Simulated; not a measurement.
# The substitutional impurity Lu_Li in LiCl (Fm-3m) at charge +1, part 2 of 3

Aim: the structure, spin and electronic states of Lu_Li in LiCl (Fm-3m) with charge +1. The model is a cell of 32 host atoms with 1 Li taken out and 1 Lu put in.

Plane-wave PAW DFT, LDA; relaxation and single points of a defect supercell at fixed charge in a uniform background.

So far. Step 2 (Relaxation, LDA): After 100 cycles the residual stands at 0.11, against 0.040 at cycle 51 and a least value of 0.038. The cap of 100 cycles in the input ended the loop.

### Step 3. Relaxation

Level of this step: plane-wave PAW DFT, LDA; relaxation of all atoms of a defect supercell at fixed charge in a uniform background; PAW set soft_1.

Each atom starts 0.08 Å or so off its site in a random direction: a symmetric start keeps its symmetry, and would miss off-centre moves and Jahn–Teller distortions. Forces are taken at the zone centre alone. The cell holds 1 electron fewer than the neutral one, with a uniform background that keeps it neutral on the whole. The electron count is odd, so at least one spin is unpaired; this run locks the moment at 1 μB.

Run again with a Fermi–Dirac width of 0.01 eV in place of fixed occupations.

File qp1_M1.relax_smeared/input.yaml:

```yaml
crystal:
  lattice:
    - [-4.96421265, 4.96421265, 4.96421265]
    - [4.96421265, -4.96421265, 4.96421265]
    - [4.96421265, 4.96421265, -4.96421265]
  atoms:
    - { symbol: Li, position: [0.0, 0.0, 0.0] }
    - { symbol: Li, position: [0.0, 0.25, 0.75] }
    - { symbol: Li, position: [0.0, 0.5, 0.5] }
    - { symbol: Li, position: [0.0, 0.75, 0.25] }
    - { symbol: Li, position: [0.25, 0.0, 0.75] }
    - { symbol: Li, position: [0.25, 0.25, 0.5] }
    - { symbol: Li, position: [0.25, 0.5, 0.25] }
    - { symbol: Li, position: [0.25, 0.75, 0.0] }
    - { symbol: Li, position: [0.5, 0.0, 0.5] }
    - { symbol: Li, position: [0.5, 0.25, 0.25] }
    - { symbol: Li, position: [0.5, 0.5, 0.0] }
    - { symbol: Li, position: [0.5, 0.75, 0.75] }
    - { symbol: Li, position: [0.75, 0.0, 0.25] }
    - { symbol: Li, position: [0.75, 0.25, 0.0] }
    - { symbol: Li, position: [0.75, 0.5, 0.75] }
    - { symbol: Li, position: [0.75, 0.75, 0.5] }
    - { symbol: Cl, position: [0.0, 0.0, 0.5] }
    - { symbol: Cl, position: [0.0, 0.25, 0.25] }
    - { symbol: Cl, position: [0.0, 0.5, 0.0] }
    - { symbol: Cl, position: [0.0, 0.75, 0.75] }
    - { symbol: Cl, position: [0.25, 0.0, 0.25] }
    - { symbol: Cl, position: [0.25, 0.25, 0.0] }
    - { symbol: Cl, position: [0.25, 0.5, 0.75] }
    - { symbol: Cl, position: [0.25, 0.75, 0.5] }
    - { symbol: Cl, position: [0.5, 0.0, 0.0] }
    - { symbol: Cl, position: [0.5, 0.25, 0.75] }
    - { symbol: Cl, position: [0.5, 0.5, 0.5] }
    - { symbol: Cl, position: [0.5, 0.75, 0.25] }
    - { symbol: Cl, position: [0.75, 0.0, 0.75] }
    - { symbol: Cl, position: [0.75, 0.25, 0.5] }
    - { symbol: Cl, position: [0.75, 0.5, 0.25] }
    - { symbol: Cl, position: [0.75, 0.75, 0.0] }
  supercell: [1, 1, 1]
  defects: [{ substitution: { at: 6, symbol: Lu } }]
total_charge: 1
basis:
  ecutwfc: 420
  xc_grid: 2
hamiltonian:
  xc: lda
  pseudopotentials: { kind: paw, paw: { folder: soft_1 }, xc_functional: pbe }
kpoints:
  mp_grid: { grid: [1, 1, 1] }
magnetization:
  spin_polarized: true
  initial_magnetization: 1
  spin_locking: { lock_magnetization: hard }
scf:
  occupations: { method: fermi_dirac, width: 0.01 }
  max_iter: 100
output:
  forces: true
  charged_corrections: { epsilon: 3.15, static_epsilon: 9.35 }
relax:
  f_tol: 0.03
  max_steps: 80
  random_displacement: { amplitude: 0.08, seed: 1381 }
checkpoint:
  write: "../qp1_M1.relax_smeared.run"
  compress: false
  write_wavefunctions: true
  write_every: 100000
```

Run with:

```bash
dft run input.yaml --threads 4 --pin off --max-ram 15073MiB --backend cpu --events-out ev --progress --plain --runs-dir out
```

Numbers of over 12 decimals in the logs are rounded to 6 here.

What it wrote:

```text
[...]
Warning: where an SCF of this run starts from atoms to list the orders of its open shells, Lu (site 6, from 0) starts with 0.05 μB on its 4f shell, in the place of the 0.03 μB that the deck gives it: an open f shell starts with all that it can hold by Hund's [...]
[...]
Crystal: 32 atoms, lattice volume = 489.340 Å³
Basis set: ecut = 420 eV, 9597 PW (Γ), exchange–correlation on 120×120×120 points (8 copies of the dense FFT grid, shifted against one another)
Bands: 123, of which v1, the nominal top of the filled ones, is band 91 counted from 1 (90 counted from 0)
Symmetry: 1 space group operations
k-points: 1
[...]
Starting moments: Σ|m| = 1 μB on 32 of 32 sites
[...]
SCF iter   1: F=—  HF=-34316.065258 eV  |F-HF|=—  |Δ(HF+E_count)|=         —  Δρ=6.42e-2 (↑6.42e-2 ↓6.38e-2)  dr2=2.24e2  dr2_m=1.64e-1  M=1.000 μB ∫|m|=1.536 μB  β_m=0.30  ethr=3.10e-3  ⟨swp⟩=10.0  Hψ=1405  notcnv=0  defer=31
[...]
spin=Collinear: Kerker preconditioning applied to the charge; magnetization (m = ρ↑ − ρ↓) channel mixes plain (no charge-response kernel on spin).
SCF iter   2: F=—  HF=-34300.495468 eV  |F-HF|=—  |Δ(HF+E_count)|=    1.56e1  Δρ=3.47e-2 (↑3.47e-2 ↓3.20e-2)  dr2=6.64e1  dr2_m=6.96e-2  M=1.000 μB ∫|m|=1.071 μB  β_m=0.43  ethr=3.10e-3  ⟨swp⟩=4.0  Hψ=634  notcnv=0  defer=52
[...]
SCF iter  24: F=-34287.147691 eV  HF=-34287.147691 eV  |F-HF|=1.45e-7  |Δ(HF+E_count)|=   1.08e-9  Δρ=4.08e-6 (↑4.08e-6 ↓1.23e-6)  dr2=1.68e-7  dr2_m=1.50e-8  M=1.000 μB ∫|m|=1.039 μB  ethr=1.14e-10  ⟨swp⟩=1.0  Hψ=671  notcnv=0
SCF 1 converged in 24 iterations: F = -34287.147691 eV  dr2 = 1.68e-7
[...]
relax step   1: F+E_penalty+E_count = -34287.14769112 eV  Δ(F+E_penalty+E_count) = +0.000e0 eV  max|allowed force component| = 1.327e0 eV/Å  Δτ_max = 0.0000 Å  (24 SCF iters, dr2 threshold 2.25e-5 eV, accepted)
[... the SCF cycles and remarks between the steps are left out from here to the last step ...]
relax step   2: F+E_penalty+E_count = -34287.67116131 eV  Δ(F+E_penalty+E_count) = -5.235e-1 eV  max|allowed force component| = 1.859e-1 eV/Å  Δτ_max = 0.1520 Å  (16 SCF iters, dr2 threshold 1.00e-4 eV, accepted)
relax step   3: F+E_penalty+E_count = -34287.76036598 eV  Δ(F+E_penalty+E_count) = -8.920e-2 eV  max|allowed force component| = 3.673e-2 eV/Å  Δτ_max = 0.1077 Å  (11 SCF iters, dr2 threshold 2.16e-6 eV, accepted)
SCF iter   1: F=—  HF=-34287.761164 eV  |F-HF|=—  |Δ(HF+E_count)|=         —  Δρ=9.66e-4 (↑9.66e-4 ↓4.56e-4)  dr2=6.07e-3  dr2_m=9.28e-4  M=1.000 μB ∫|m|=1.044 μB  β_m=0.65  ethr=3.94e-5  ⟨swp⟩=6.0  Hψ=690  notcnv=0  defer=55
[...]
SCF iter  12: F=-34287.761730 eV  HF=-34287.761730 eV  |F-HF|=8.73e-11  |Δ(HF+E_count)|=  2.18e-11  Δρ=3.66e-7 (↑3.66e-7 ↓3.03e-8)  dr2=5.33e-10  dr2_m=1.53e-10  M=1.000 μB ∫|m|=1.043 μB  ethr=3.24e-12  ⟨swp⟩=1.5  Hψ=704  notcnv=0
SCF 4 converged in 12 iterations: F = -34287.761730 eV  dr2 = 5.33e-10
relax step   4: F+E_penalty+E_count = -34287.76173040 eV  Δ(F+E_penalty+E_count) = -1.364e-3 eV  max|allowed force component| = 1.602e-3 eV/Å  Δτ_max = 0.0140 Å  (12 SCF iters, accepted)
NSCF: frozen V_eff on 1 k-points
the search or the solves at the SCF's close may have found levels that the self-consistency loop had missed (the run counts none). By its estimate they hold under 1e-12 electrons; where the run keeps them, the occupations were computed again with them
the band table was solved once a step of the walk had ended and its energy, with any forces and stress, was formed, with the checks that follow a solve (1486 applications of the Hamiltonian). They found nothing against the state; [...]
SCF converged after 12 iterations
Stability checked in part: among states of this total moment the steps that led to this state did not find it unstable. No probe was made; neither looks for a lower state of another moment (fixed_total_moment; see scf.lower_state_search)
Magnetization: 1.0000 μB (91.0000 up, 90.0000 down)
Absolute magnetization: 1.0514 μB (∫|ρ↑−ρ↓|, with the PAW one-centre terms)
[...]
Per-site moments (μB) at R_I (Å): [(0.00074126, 0.997755), (0.000730435, 0.997455), (0.000729571, 0.996887), [... 29 left out ...]
Free energy (F): -34287.761730 eV
[...]
Internal energy: -34287.742729 eV  (E = F + TS)
E sigma→0 (E₀):  -34287.752230 eV
Entropy (-TS):   -0.019002 eV (-0.594 meV/atom)
Fermi energy:    8.670148 (↑ 8.670148, ↓ 6.075940) eV
[...]
--- Forces (eV/Å), atoms counted from 1 ---
  atom   1  Li    -0.00031773     0.00005108    -0.00022764
  atom   2  Li     0.00019412    -0.00067788    -0.00028601
  atom   3  Li    -0.00094991     0.00047326     0.00052763
  atom   4  Li    -0.00138668     0.00073554    -0.00029672
  atom   5  Li    -0.00019154    -0.00005370     0.00015276
  atom   6  Li     0.00026725    -0.00039597     0.00059079
  atom   7  Lu    -0.00037066     0.00026475     0.00010415
  atom   8  Li     0.00024674     0.00066696    -0.00094153
  atom   9  Li     0.00011998    -0.00001270     0.00029404
  atom  10  Li     0.00100078    -0.00018068    -0.00036431
  atom  11  Li     0.00117191    -0.00032975    -0.00055946
  atom  12  Li    -0.00025909    -0.00006468    -0.00008080
  atom  13  Li    -0.00010459    -0.00016283     0.00003149
  atom  14  Li    -0.00021159     0.00049689     0.00084268
  atom  15  Li     0.00014322    -0.00027070    -0.00003062
  atom  16  Li     0.00030062    -0.00102779    -0.00077362
  atom  17  Cl     0.00051791     0.00093377    -0.00008851
  atom  18  Cl    -0.00101067    -0.00116586     0.00087421
  atom  19  Cl     0.00033181    -0.00010093    -0.00160144
  atom  20  Cl     0.00004194     0.00136613     0.00152207
  atom  21  Cl     0.00039267    -0.00062581    -0.00011949
  atom  22  Cl     0.00074132    -0.00019216    -0.00081480
  atom  23  Cl     0.00031077    -0.00037056     0.00026473
  atom  24  Cl    -0.00107268    -0.00052870     0.00095484
  atom  25  Cl     0.00032850    -0.00015096    -0.00075596
  atom  26  Cl     0.00028526    -0.00031382    -0.00035844
  atom  27  Cl     0.00010699     0.00001124     0.00141884
  atom  28  Cl     0.00041897     0.00146433     0.00024862
  atom  29  Cl    -0.00010782    -0.00000327     0.00069570
  atom  30  Cl    -0.00078700     0.00007300     0.00003422
  atom  31  Cl     0.00022313    -0.00023911    -0.00053687
  atom  32  Cl    -0.00037697     0.00033028    -0.00071459
  max |Σ_I F_I| component: 5.96e-6 eV/Å
--- Charged-cell corrections in eV (Makov–Payne, q = +1.000 e, ε = 9.350) ---
  F (periodic)     = -34287.761730  (uncorrected; the corrections below are reported, never added to it)
  E_corr1          = +0.282254  (monopole, q²α_M/2εL)
  F Makov-Payne    = -34287.479477  (F + E_corr1; no measured alignment; for a localised charge, not one spread in a band: unchecked)
  no potential alignment in this run, which stands beside a crystal: run the host's input off dft write-host-input, and read the two finished runs by dft place-levels (neither reads a slab, a wire or a sheet, whose cell leaves a vacuum)
--- Band table (eV) ---
[...]
--- Relaxed structure (4 steps of the walk, 4 accepted, 0 SCFs on fresh bases) ---
  F+E_penalty+E_count = -34287.76173040 eV   max|allowed force component| = 1.602e-3 eV/Å
  atoms:
    - { symbol: Li, position: [-0.008297, -0.011682, -0.004659] }
    - { symbol: Li, position: [-0.008380, 0.244459, 0.738811] }
    - { symbol: Li, position: [-0.008653, 0.501056, 0.508483] }
    - { symbol: Li, position: [-0.008485, 0.757794, 0.251796] }
    - { symbol: Li, position: [0.248104, 0.001022, 0.751773] }
    - { symbol: Li, position: [0.248138, 0.244190, 0.508477] }
    - { symbol: Lu, position: [0.248109, 0.501031, 0.251779] }
    - { symbol: Li, position: [0.248144, 0.757829, -0.005057] }
    - { symbol: Li, position: [0.504577, 0.013751, 0.508206] }
    - { symbol: Li, position: [0.504824, 0.244371, 0.251716] }
    - { symbol: Li, position: [0.504937, 0.500999, -0.004971] }
    - { symbol: Li, position: [0.504732, 0.757632, 0.764756] }
    - { symbol: Li, position: [0.748114, 0.001039, 0.251796] }
    - { symbol: Li, position: [0.735204, 0.244485, -0.004774] }
    - { symbol: Li, position: [0.748125, 0.501013, 0.751773] }
    - { symbol: Li, position: [0.761081, 0.757554, 0.508274] }
    - { symbol: Cl, position: [-0.001977, 0.000993, 0.501749] }
    - { symbol: Cl, position: [-0.010022, 0.242879, 0.252370] }
    - { symbol: Cl, position: [-0.009945, 0.501459, -0.006535] }
    - { symbol: Cl, position: [-0.002062, 0.751038, 0.751734] }
    - { symbol: Cl, position: [0.248164, 0.001011, 0.251753] }
    - { symbol: Cl, position: [0.248555, 0.242842, -0.006583] }
    - { symbol: Cl, position: [0.248151, 0.501010, 0.751766] }
    - { symbol: Cl, position: [0.247726, 0.759224, 0.510176] }
    - { symbol: Cl, position: [0.498242, 0.001077, 0.001737] }
    - { symbol: Cl, position: [0.498251, 0.250969, 0.751752] }
    - { symbol: Cl, position: [0.506214, 0.500580, 0.510031] }
    - { symbol: Cl, position: [0.506240, 0.759159, 0.251172] }
    - { symbol: Cl, position: [0.748127, 0.001016, 0.751761] }
    - { symbol: Cl, position: [0.748092, 0.250986, 0.501838] }
    - { symbol: Cl, position: [0.748172, 0.501050, 0.251747] }
    - { symbol: Cl, position: [0.748189, 0.751135, 0.001724] }
```

It took 8.4 s on 4 threads of AMD EPYC 9R45, shared host; peak memory 0.75 GiB.

Step by step:

```tsv
step	energy less that of the first step (eV)	largest force component (eV/Å)
1	0.0000	1.3266
2	-0.5235	0.1859
3	-0.6127	0.0367
4	-0.6140	0.0016
```

The atoms that moved most (Å, from the sites as typed, ahead of the random displacement, the mean shift of all atoms taken out):

```tsv
atom	dx	dy	dz	length
Li8	0.000	-0.068	0.068	0.096
Li6	-0.001	0.067	-0.067	0.095
Li11	-0.067	0.000	0.067	0.095
Li3	0.067	0.000	-0.067	0.095
Li4	0.067	-0.066	0.001	0.094
Li10	-0.066	0.066	0.000	0.094
Li12	0.065	0.064	0.001	0.091
Li2	-0.065	-0.064	-0.001	0.091
```

The relaxed structure:

```xyz
32
Lattice="-4.9642 4.9642 4.9642 4.9642 -4.9642 4.9642 4.9642 4.9642 -4.9642" Properties=species:S:1:pos:R:3 pbc="T T T"
Li   -0.0399   -0.0063   -0.0761
Li    4.9228    2.4125   -2.4957
Li    5.0545   -0.0061   -0.0798
Li    5.0539   -2.5540    2.4698
Li    2.5054    4.9585   -2.4952
Li    2.5046    2.5438   -0.0802
Lu    2.5054   -0.0057    2.4690
Li    2.5051   -2.5553    5.0190
Li    0.0863    4.9594    0.0502
Li   -0.0434    2.5425    2.4696
Li   -0.0442   -0.0051    5.0184
Li    5.0519    2.5410    2.4702
Li   -2.4587    4.9586    2.4690
Li   -2.4597    2.4123    4.8871
Li    2.5052    4.9587    2.4690
Li    2.5057    2.5407    5.0156
Cl    2.5055    2.4761   -2.4957
Cl    2.5083   -0.0026   -0.0969
Cl    2.5063   -2.5712    2.4724
Cl    7.4703   -0.0068   -0.0137
Cl    0.0228    2.4767   -0.0128
Cl   -0.0610   -0.0043    2.4721
Cl    4.9872    2.4767   -0.0129
Cl    5.0718   -0.0066    2.4661
Cl   -2.4594    2.4767    2.4701
Cl    2.5043    4.9594   -0.0126
Cl    2.5039    2.5599    2.4660
Cl    2.5024   -0.0087    5.0348
Cl    0.0231    7.4407   -0.0130
Cl    0.0235    4.9590    2.4684
Cl    0.0230    2.4765    4.9517
Cl    0.0232   -0.0061    7.4344
```

The largest force component ends at 0.0016 eV/Å, within the tolerance of 0.03 eV/Å. The energy fell by 0.61 eV, counted from the randomly displaced start.

Neighbours of Lu7 at the end:

```tsv
atom	distance (Å)
Cl19	2.565
Cl27	2.566
Cl28	2.566
Cl18	2.566
Cl24	2.566
Cl22	2.566
Li1	3.599
Li9	3.600
Li14	3.601
Li2	3.601
Li16	3.601
Li12	3.601
Li4	3.604
Li10	3.604
Li3	3.605
Li6	3.605
```

(Continued in part 3 of 3.)

[Logs are printed without paths, hosts, clocks, repeated set-up lines and the standing remarks that a program may print on its own settings, such as how far it seeks lower states.]

[Hosts, paths, dates, database ids (printed as entryN), source tags and the programs' standing remarks are cut or masked in the printed files.]

[A defect's name tells the site on which it was built; relaxed atoms can leave that site.]

[For some hosts the program warned that the k-mesh of the response run may be too coarse for force constants and the static dielectric constant; such warnings are not shown here.]
